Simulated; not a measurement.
# The antisite S_Cd in CdS (F-43m) at charge +2, part 2 of 2

How does the lattice of CdS (F-43m) respond to S_Cd at charge +2, and which states lie at the filling edge? The model is a cell of 54 host atoms with 1 Cd taken out and 1 S put in.

Plane-wave PAW DFT, r2SCAN; relaxation and single points of a defect supercell at fixed charge in a uniform background.

So far. Step 2 (Relaxing the atoms, r2SCAN): Among the atoms that came to bonding distance: S24–S47 2.08 Å (from 2.55); S40–S47 2.04 Å (from 2.55).

### Step 3. Levels and charges at this geometry

Level of this step: plane-wave PAW DFT, r2SCAN; single point of a charged defect supercell on the structure relaxed with r2SCAN; PAW set soft_1.

Defect states can disperse in a cell of this size, so the energy is taken again at a 2×2×2 shifted mesh, on the relaxed structure. This run also reports how far each state near the gap is spread, and the spin density at the nuclei.

The sampling is now a 2×2×2 shifted mesh.

Contents of qp2_M2.point/input.yaml:

```yaml
crystal:
  checkpoint: "../qp2_M2.relax.run"
  host: checkpoint
total_charge: 2
basis:
  ecutwfc: 500
  xc_grid: 2
hamiltonian:
  xc: r2scan
  pseudopotentials: { kind: paw, paw: { folder: soft_1 } }
kpoints:
  mp_grid: { grid: [2, 2, 2], shift: [0.5, 0.5, 0.5] }
magnetization:
  spin_polarized: true
  initial_magnetization: 2
  spin_locking: { lock_magnetization: hard }
scf:
  occupations: { method: fermi_dirac, width: 0.01 }
  max_iter: 100
output:
  forces: true
  eigenvalues: true
  charged_corrections:
    epsilon: 6.49
    static_epsilon: 10.34
    defect_position: [0.666667, 0.333333, 0.666667]
  eigenstates: { localisation: true }
  populations: true
  efg: {}
checkpoint:
  read: "../qp2_M2.relax.run"
  write: "../qp2_M2.point.run"
  compress: false
  write_wavefunctions: false
  write_every: 100000
```

Run with:

```
dft run input.yaml --threads 5 --pin off --max-ram 37683MiB --backend cuda --events-out ev --progress --plain --runs-dir out
```

Numbers of over 12 decimals in the logs are rounded to 6 here.

What it wrote:

```text
[...]
crystal.checkpoint: the structure is that of <dir>, a `relax` run, at its step 19: its result, under r2scan at a charge of 2 e; 54 atoms read, 0 with a starting moment; crystal.structure_sha256 for this input is
Cd: output.efg is read without spin–orbit coupling, which moves field gradients at and beside such atoms by some per cent and up to a factor of two; PAW files take it under magnetization.noncollinear and magnetization.spin_orbit
[...]
concurrent solve slots: 4 of 5 are kept, ahead of what memory takes: no pass of the eigensolver takes more rounds on 4
[...]
GPU FFT provider: cuFFT
GPU libraries: cuBLAS 13.8.2, cuFFT 12.4.0, cuSOLVER 12.3.4
Crystal: 54 atoms, lattice volume = 1371.338 Å³
Basis set: ecut = 500 eV, 34717 PW (Γ), exchange–correlation on 192×192×192 points (8 copies of the dense FFT grid, shifted against one another)
Bands: 413, of which v1, the nominal top of the filled ones, is band 343 counted from 1 (342 counted from 0)
Symmetry: 1 space group operations
[...]
k-points: 4 of 8 (time reversal used)
[...]
Stability of the state it starts from, as read at its close in the collinear treatment: not read, because the mixer in use, unlike msr1, does not test its closes by its own steps (another_mixer); its run was given moments
Starting moments: Σ|m| = 2 μB on 54 of 54 sites; this step starts from the density that it was given
[...]
GPU buffer pool allocated for 884736 grid points (all kernels)
[...]
SCF iter  15: F=-240389.835559 eV  HF=-240389.835559 eV  |F-HF|=1.76e-8  |Δ(HF+E_count)|=   1.02e-7  Δρ=4.73e-7 (↑4.73e-7 ↓4.52e-7)  dr2=1.03e-8  dr2_τ=8.76e-11  dr2_m=2.42e-10  M=2.000 μB ∫|m|=2.217 μB  ethr=4.22e-12  ⟨swp⟩=4.4  Hψ=9353  notcnv=0
SCF 1 converged in 15 iterations: F = -240389.835559 eV  dr2 = 1.03e-8
[...]
this state was not tested for a lower state beside it, because the mixer in use, unlike msr1, does not test its closes by its own steps (another_mixer; see scf.mixing.algorithm and scf.lower_state_search)
SCF converged after 15 iterations
Magnetization: 2.0000 μB (344.0000 up, 342.0000 down)
Absolute magnetization: 2.2184 μB (∫|ρ↑−ρ↓|, with the PAW one-centre terms)
[...]
Per-site moments (μB) at R_I (Å): [(0.000237369, 1.042364), (0.00374669, 1.039805), (0.000351663, 1.040844), [... 51 left out ...]
Free energy (F): -240389.835559 eV
[...]
Internal energy: -240389.835199 eV  (E = F + TS)
E sigma→0 (E₀):  -240389.835379 eV
Entropy (-TS):   -0.000360 eV (-0.007 meV/atom)
Fermi energy:    6.216747 (↑ 7.120900, ↓ 6.196163) eV
[...]
--- Forces (eV/Å), atoms counted from 1 ---
  atom   1  Cd     0.02240629     0.02960142     0.02268231
  atom   2  S     -0.02755179     0.01068513    -0.04018680
  [... 19 atoms left out ...]
  atom  22  S      0.03547242     0.02952202     0.02348972
  [... 1 atom left out ...]
  atom  24  S      0.04177429    -0.04058850    -0.00603076
  atom  25  Cd     0.00307836     0.01146058     0.03016923
  [... 2 atoms left out ...]
  atom  28  S     -0.04350200    -0.01255751    -0.05312506
  [... 11 atoms left out ...]
  atom  40  S     -0.02323878    -0.02262387     0.06413300
  atom  41  Cd    -0.01364347     0.04308778    -0.01304142
  [... 3 atoms left out ...]
  atom  45  Cd    -0.00407280    -0.00072484     0.06295735
  [... 1 atom left out ...]
  atom  47  S     -0.05885265    -0.04727882    -0.06690662
  [... 3 atoms left out ...]
  atom  51  Cd    -0.05609930     0.02022608     0.04989306
  [... 1 atom left out ...]
  atom  53  Cd     0.07394525     0.06088408     0.07399832
  [... 1 atom left out ...]
  max |Σ_I F_I| component: 1.29e-3 eV/Å
--- PAW observables at the nuclei: V_zz in 10²¹ V/m², potentials from the cell's mean, atoms counted from 1 ---
  [... 42 lines on atoms farther from the defect left out ...]
  atom  22  S  V_zz =    +9.635893   η = 0.0556   by run symmetry: allowed
            electrostatic potential = -1632.374585 V   contact ρ = 19870.816206 e/Å³   contact ρ_s (e/Å³): all electrons +1.275116, valence +1.161996
  [... 2 lines on atoms farther from the defect left out ...]
  atom  24  S  V_zz =   +22.223568   η = 0.1279   by run symmetry: allowed
[...]
atom  25  Cd V_zz =   +14.515158   η = 0.3993   by run symmetry: allowed
[...]
atom  28  S  V_zz =   +10.078897   η = 0.0604   by run symmetry: allowed
[...]
atom  40  S  V_zz =   +23.079993   η = 0.2398   by run symmetry: allowed
[...]
atom  41  Cd V_zz =    +1.730924   η = 0.9830   by run symmetry: allowed
[...]
atom  45  Cd V_zz =    -1.750313   η = 0.6659   by run symmetry: allowed
[...]
atom  47  S  V_zz =   -20.065619   η = 0.6534   by run symmetry: allowed
[...]
atom  51  Cd V_zz =    -2.643025   η = 0.6562   by run symmetry: allowed
[...]
atom  53  Cd V_zz =    +2.071721   η = 0.9374   by run symmetry: allowed
[...]
--- Charged-cell corrections in eV (Makov–Payne, q = +2.000 e, ε = 6.490 of the electrons, 10.340 with the ions) ---
[...]
E_corr1          = +1.153618  (monopole, q²α_M/2εL)
  F Makov-Payne    = n/a  (the rows are of the electrons' constant alone; dft place-levels tells what screens the charge)
[...]
--- Band table (eV; the first three rows and the last of 8) ---
[...]
[... further k-points left out ...]
--- Löwdin populations: 54 sites ---
  site symbol       q [e]    m [muB]
     0     Cd     18.6905     0.0000
     1      S      7.0779     0.0050
  [... 19 atoms left out ...]
    21      S      6.8182     0.5309
  [... 1 atom left out ...]
    23      S      6.4927     0.0993
    24     Cd     18.7111     0.0001
  [... 2 atoms left out ...]
    27      S      6.8095     0.5362
  [... 11 atoms left out ...]
    39      S      6.4646     0.0985
    40     Cd     18.6879    -0.0013
  [... 3 atoms left out ...]
    44     Cd     18.6907    -0.0006
  [... 1 atom left out ...]
    46      S      5.6249     0.3961
  [... 3 atoms left out ...]
    50     Cd     18.6913    -0.0005
  [... 1 atom left out ...]
    52     Cd     18.6875    -0.0011
  [... 1 atom left out ...]
  spilling = 0.006992 (of n_electrons = 686.000000)
```

Run time: 40 s. Hardware: 1 × NVIDIA H100 80GB HBM3 with 5 threads of AMD EPYC 7R13 (Zen 3), shared host; peak memory 3.8 GiB; 1.8 min of CPU time.

Under r2SCAN at a 2×2×2 shifted mesh the largest force component on this structure is 0.07 eV/Å.

States next to the filling edge at the first k-point, on the run's own zero (eigenstates.tsv). The participation number counts the atoms that a state is spread over, of 54; bands count from 0.

```tsv
spin	band	energy (eV)	occupation	participation	largest share on	share
down	336	5.659	1.00	30.6	S50	0.07
down	337	5.685	1.00	33.5	S8	0.06
down	338	5.804	1.00	35.7	S22	0.05
down	339	5.811	1.00	35.3	S46	0.04
down	340	6.122	1.00	32.2	S22	0.06
down	341	6.152	0.99	31.1	S10	0.05
down	342	6.240	0.01	8.6	S28	0.26
down	343	6.915	0.00	6.4	S47	0.28
down	344	8.167	0.00	30.8	S47	0.09
down	345	8.549	0.00	13.5	S47	0.17
down	346	9.227	0.00	8.3	S47	0.27
up	338	5.697	1.00	33.4	S14	0.08
up	339	5.770	1.00	36.0	S14	0.05
up	340	5.787	1.00	34.6	S46	0.05
up	341	6.038	1.00	16.6	S47	0.17
up	342	6.133	1.00	30.4	S10	0.05
up	343	6.150	1.00	30.5	S47	0.08
up	344	8.048	0.00	16.4	S47	0.16
up	345	8.433	0.00	20.8	S47	0.13
up	346	9.103	0.00	7.3	S47	0.29
up	347	9.429	0.00	48.8	Cd43	0.04
up	348	9.691	0.00	40.0	Cd9	0.06
```

Under r2SCAN at the first k-point of a 2×2×2 shifted mesh, the highest filled state is spin down, spread over 31 of 54 atoms, and the lowest empty one, 0.09 eV above it, is spin down, spread over 9 of 54 atoms.

Löwdin populations of the atoms near the centre, and their excess over far atoms of the same element, which can also hold differences between inequivalent host sites (the log counts sites from 0):

```tsv
atom	distance from the centre (Å)	electrons	excess
S47	0.40	5.625	-1.456
S40	2.22	6.465	-0.616
S24	2.37	6.493	-0.588
S22	2.71	6.818	-0.262
S28	2.75	6.809	-0.271
Cd25	4.15	18.711	0.017
Cd45	4.20	18.691	-0.003
Cd53	4.20	18.688	-0.006
```

The largest moments in the atoms' spheres: S28 0.37, S22 0.37, S47 0.24, S34 0.06, S24 0.05, S40 0.05 μB.

Isotropic hyperfine couplings from the contact spin densities (Fermi contact term with core polarisation, no dipolar part), the largest:

```tsv
atom	isotope	distance from the centre (Å)	contact spin density (e/Å³)	A (MHz)
S47	33S	0.40	4.47	113.6
Cd41	111Cd	4.21	-0.854	60.2
Cd53	111Cd	4.20	-0.849	59.9
Cd45	111Cd	4.20	-0.665	46.9
Cd29	111Cd	4.24	-0.644	45.5
Cd51	111Cd	4.20	-0.634	44.7
Cd35	111Cd	4.25	-0.611	43.1
S22	33S	2.71	1.28	32.5
S28	33S	2.75	1.23	31.4
Cd39	111Cd	7.17	-0.220	15.5
```

From the caveats of place-levels on the r2SCAN run of this state at a 2×2×2 shifted mesh, each cut to its opening words:

- charge +2 (2 μB): it parts from the run that its charge is read beside by 2 carriers, of which the mean alone is read, by its potential at epsilon 6.49, taken for that of held [...]
- charge +2 (2 μB): its alignment with the host at atomic sites is doubtful: the mean over the far sites moves by -0.1381 eV from their farther parts to their nearer, more than [...]
- charge +2 (2 μB): flagged: stability check not made

### Step 4. What came out

| Quantity | Value |
| --- | --- |
| charge | +2 |
| total moment | 2.00 μB, locked in the input |
| energy over the lowest state of this charge, uncorrected | 0.26 eV |
| energy gained in the first finished relaxation of this state as set up | 1.51 eV, from the randomly displaced start |
| largest displacement from the ideal sites | 0.43 Å |
| neighbours of S47 | S 2.04, S 2.08, S 2.96, S 3.00, Cd 3.94, Cd 3.95 Å |
| move of S47 off its site | 0.40 Å |
| highest filled state at the first k-point | spin down, spread over 31 of 54 atoms |
| lowest empty state at the first k-point | 0.09 eV above it, spin down, spread over 9 of 54 atoms |
| largest moment in an atom's sphere | 0.37 μB on S28; 1 other comes within a tenth of that |
| largest contact hyperfine coupling | 114 MHz (33S, S47) |

**Reading.** At charge +2 the cell relaxes by 1.51 eV from its start (a figure that depends in part on that start) in its first finished relaxation; after the last one (r2SCAN) atoms stand up to 0.43 Å from the ideal sites; at the first k-point the highest filled state is spread over 31 of 54 atoms and the lowest empty one lies 0.09 eV above it. place-levels (r2SCAN) holds charge +2 at 0 μB (lowest) and 2 μB (0.22 eV over the lowest), and puts (+2/+1) at -0.09 eV above the valence top, with a gap of 1.54 eV. Another run of this charge, with another spin or start, lies 0.26 eV lower under r2SCAN at a 2×2×2 shifted mesh, so this is not the ground state. The energy fell by 1.510 eV from the randomly displaced start; against the sites as typed, S40 ends farthest off, by 0.43 Å, once the mean shift is taken out. What this leaves open: r2SCAN makes the gap too small and tends to spread out bound carriers; spin–orbit coupling, which can matter with heavy atoms, is left out.

[Logs are printed without paths, hosts, clocks, repeated set-up lines and the standing remarks that a program may print on its own settings, such as how far it seeks lower states.]

[Hosts, paths, dates, database ids (printed as entryN), source tags and the programs' standing remarks are cut or masked in the printed files.]

[A defect's name tells the site on which it was built; relaxed atoms can leave that site.]

[For some hosts the program warned that the k-mesh of the response run may be too coarse for force constants and the static dielectric constant; such warnings are not shown here.]
